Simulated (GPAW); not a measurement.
# SiO2 (Stishovite): what the settings do to the optical spectrum, part 2 of 2

Aim: to see which settings the spectrum of SiO2 (Stishovite) depends on, and what each costs.

GPAW 26.7.0; DFT, PBE, plane-wave PAW (GPAW data sets), scalar-relativistic, RPA, optical limit.

So far, electronic dielectric constant ε∞, mean over x, y and z (by symmetry where fewer were run): step 4 (dielectric function, RPA) 3.26.

## 8. Scissors of 1.6 eV

Input file df.py:

```python
from gpaw.response.df import DielectricFunction

df = DielectricFunction('full.gpw', frequencies={'type': 'nonlinear', 'domega0': 0.03, 'omega2': 8},
                        ecut=50,
                        eta=0.15,
                        nbands=40,
                        eshift=1.6,
                        txt='df.txt')
for direction in ['x', 'z']:
    df.get_dielectric_function(xc='RPA', direction=direction, filename=f'df_{direction}.csv')
```

Launch:

```sh
> OMP_NUM_THREADS=1 python df.py
```

Numbers of over 12 decimals in the logs are rounded to 6 here.

What it wrote:

```text
Using integrator: PointIntegrator
NonLinearFrequencyDescriptor(from 0.000 to 53.489 eV, 474 points)
Nonperiodic BCs:  [False False False]
Using integrator: PointIntegrator
NonLinearFrequencyDescriptor(from 0.000 to 53.489 eV, 474 points)
Nonperiodic BCs:  [False False False]

Calculating chi0 body with:
    Ground state adapter containing:
    Number of spins: 1
    Number of kpoints: 539
    Number of irreducible kpoints: 96
    Number of completely occupied states: 16
    Number of partially occupied states: 16

    Linear response parametrization:
    q_c: [0.0, 0.0, 0.0]
[...]
Calculating chi0 optical extensions with:
    Ground state adapter containing:
    Number of spins: 1
    Number of kpoints: 539
    Number of irreducible kpoints: 96
    Number of completely occupied states: 16
    Number of partially occupied states: 16

    Linear response parametrization:
    Number of frequency points: 474
    Planewave cutoff: 50.0
    Number of bands: 40
    Number of planewaves: 39
    Broadening (eta): 0.15
Integrating chi0 head and wings.

Symmetries of q_c:
    Direct symmetries (Uq -> q): 8
    Indirect symmetries (TUq -> q): 0
In total 8 allowed symmetries.

96 groups of equivalent kpoints. 82.189239% reduction.

Integral kind: spectral function wings
```

Elapsed: 19 s, on 1 thread of Arm Neoverse V1, shared host; peak memory 0.25 GiB.

Numbers from this step:

* electronic dielectric constant ε∞, mean over x, y and z (by symmetry where fewer were run): 3.036

The Im ε, E ∥ x has structure finer than the step of the table below, so its rows give means over 0.5 eV, whole bins alone (the curve runs from 0 to 14.0 eV). Peaks (eV: height): base run 12.18: 4.50.

The runs together, line E ∥ x. Table of Im ε, E ∥ x by photon energy; means over each step:

```csv
photon energy (eV),base run,scissors of 1.6 eV
0.5,0.00190,0.00130
1.0,0.00385,0.00261
1.5,0.00590,0.00398
2.0,0.00811,0.00542
2.5,0.0106,0.00696
3.0,0.0134,0.00865
3.5,0.0167,0.0105
4.0,0.0207,0.0127
4.5,0.0260,0.0152
5.0,0.0334,0.0181
5.5,0.0456,0.0218
6.0,0.0789,0.0266
6.5,0.214,0.0333
7.0,0.443,0.0440
7.5,0.688,0.0697
8.0,0.746,0.183
8.5,0.927,0.390
9.0,1.34,0.639
9.5,2.00,0.740
10.0,2.44,0.886
10.5,2.33,1.21
11.0,2.44,1.88
11.5,2.88,2.41
12.0,3.84,2.31
12.5,4.29,2.43
13.0,4.13,2.75
13.5,3.89,3.57
```

ε∞ goes from 3.26 to 3.04, at about the same cost with the bands' step included (this step alone took 19 s, against 19 s).

## 9. Scissors of 2 eV

df.py, as its differences from that of step 8:

```diff
@@ -6,3 +6,3 @@
                         nbands=40,
-                        eshift=1.6,
+                        eshift=2.0,
                         txt='df.txt')
```

Launch:

```sh
> OMP_NUM_THREADS=1 python df.py
```

What it wrote:

```text
Using integrator: PointIntegrator
NonLinearFrequencyDescriptor(from 0.000 to 53.489 eV, 474 points)
Nonperiodic BCs:  [False False False]
Using integrator: PointIntegrator
NonLinearFrequencyDescriptor(from 0.000 to 53.489 eV, 474 points)
Nonperiodic BCs:  [False False False]

Calculating chi0 body with:
    Ground state adapter containing:
    Number of spins: 1
    Number of kpoints: 539
    Number of irreducible kpoints: 96
    Number of completely occupied states: 16
    Number of partially occupied states: 16

    Linear response parametrization:
    q_c: [0.0, 0.0, 0.0]
[...]
Calculating chi0 optical extensions with:
    Ground state adapter containing:
    Number of spins: 1
    Number of kpoints: 539
    Number of irreducible kpoints: 96
    Number of completely occupied states: 16
    Number of partially occupied states: 16

    Linear response parametrization:
    Number of frequency points: 474
    Planewave cutoff: 50.0
    Number of bands: 40
    Number of planewaves: 39
    Broadening (eta): 0.15
Integrating chi0 head and wings.

Symmetries of q_c:
    Direct symmetries (Uq -> q): 8
    Indirect symmetries (TUq -> q): 0
In total 8 allowed symmetries.

96 groups of equivalent kpoints. 82.189239% reduction.

Integral kind: spectral function wings
```

The job ended after 19 s (1 thread; peak memory 0.25 GiB).

This step gave:

* electronic dielectric constant ε∞, mean over x, y and z (by symmetry where fewer were run): 2.987

The Im ε, E ∥ x has structure finer than the step of the table below, so its rows give means over 0.5 eV, whole bins alone (the curve runs from 0 to 14.0 eV). Peaks (eV: height): base run 12.18: 4.50.

The runs together, line E ∥ x. Table of Im ε, E ∥ x by photon energy; means over each step:

```csv
photon energy (eV),base run,scissors of 2 eV
0.5,0.00190,0.00119
1.0,0.00385,0.00240
1.5,0.00590,0.00364
2.0,0.00811,0.00495
2.5,0.0106,0.00635
3.0,0.0134,0.00786
3.5,0.0167,0.00954
4.0,0.0207,0.0114
4.5,0.0260,0.0136
5.0,0.0334,0.0161
5.5,0.0456,0.0192
6.0,0.0789,0.0231
6.5,0.214,0.0281
7.0,0.443,0.0353
7.5,0.688,0.0474
8.0,0.746,0.0807
8.5,0.927,0.217
9.0,1.34,0.444
9.5,2.00,0.686
10.0,2.44,0.746
10.5,2.33,0.927
11.0,2.44,1.33
11.5,2.88,2.00
12.0,3.84,2.43
12.5,4.29,2.32
13.0,4.13,2.44
13.5,3.89,2.88
```

ε∞ goes from 3.26 to 2.99, at about the same cost with the bands' step included (this step alone took 19 s, against 19 s).

## 10. Runs side by side

Times include the step that made the bands; memory is that of the last step alone.

Times are for 1 thread of Arm Neoverse V1, shared host. The runs compared:

```csv
no.,run,"electronic dielectric constant ε∞, mean over x, y and z (by symmetry where fewer were run)",time,memory (GiB)
1,"dielectric function, RPA",3.263,2.4 min,0.25
2,scissors of 0.4 eV,3.201,2.4 min,0.25
3,scissors of 0.8 eV,3.143,2.4 min,0.25
4,scissors of 1.2 eV,3.088,2.4 min,0.25
5,scissors of 1.6 eV,3.036,2.4 min,0.25
6,scissors of 2 eV,2.987,2.4 min,0.25
```

## 11. Outcome

```yaml
electronic_dielectric_constant_eps_infinity_mean_over_x_y_and_z_by_symmetry_where_fewer_were_run_rpa: 3.26
```

What this shows: ε∞ moves most in “scissors of 2 eV” (-8 %), “scissors of 1.6 eV” (-7 %) and “scissors of 1.2 eV” (-5 %). On the mesh the gap is 5.64 eV and the least direct gap 5.64 eV. Across the runs of step 10 the electronic dielectric constant ε∞, mean over x, y and z (by symmetry where fewer were run) runs from 2.99 (scissors of 2 eV) to 3.26 (dielectric function, RPA). Excitons and phonon-assisted transitions are missing; PBE gaps are as a rule too small, which pulls the onset down and ε∞ up. The sum runs over mesh points, so small or evenly spaced maxima can still be ripples of the mesh. In this version of GPAW the matrix elements of the optical limit are incomplete, which can lower ε − 1 by up to a tenth where first-row anions or d states rule, and shift it by more in d metals.

[Machine, clock and banner lines and Python warnings are left out of the logs.]

[Logs are printed without paths, hosts, clocks, repeated set-up lines and the standing remarks that a program may print on its own settings, such as how far it seeks lower states.]

[Hosts, paths, dates, database ids (printed as entryN), source tags and the programs' standing remarks are cut or masked in the printed files.]
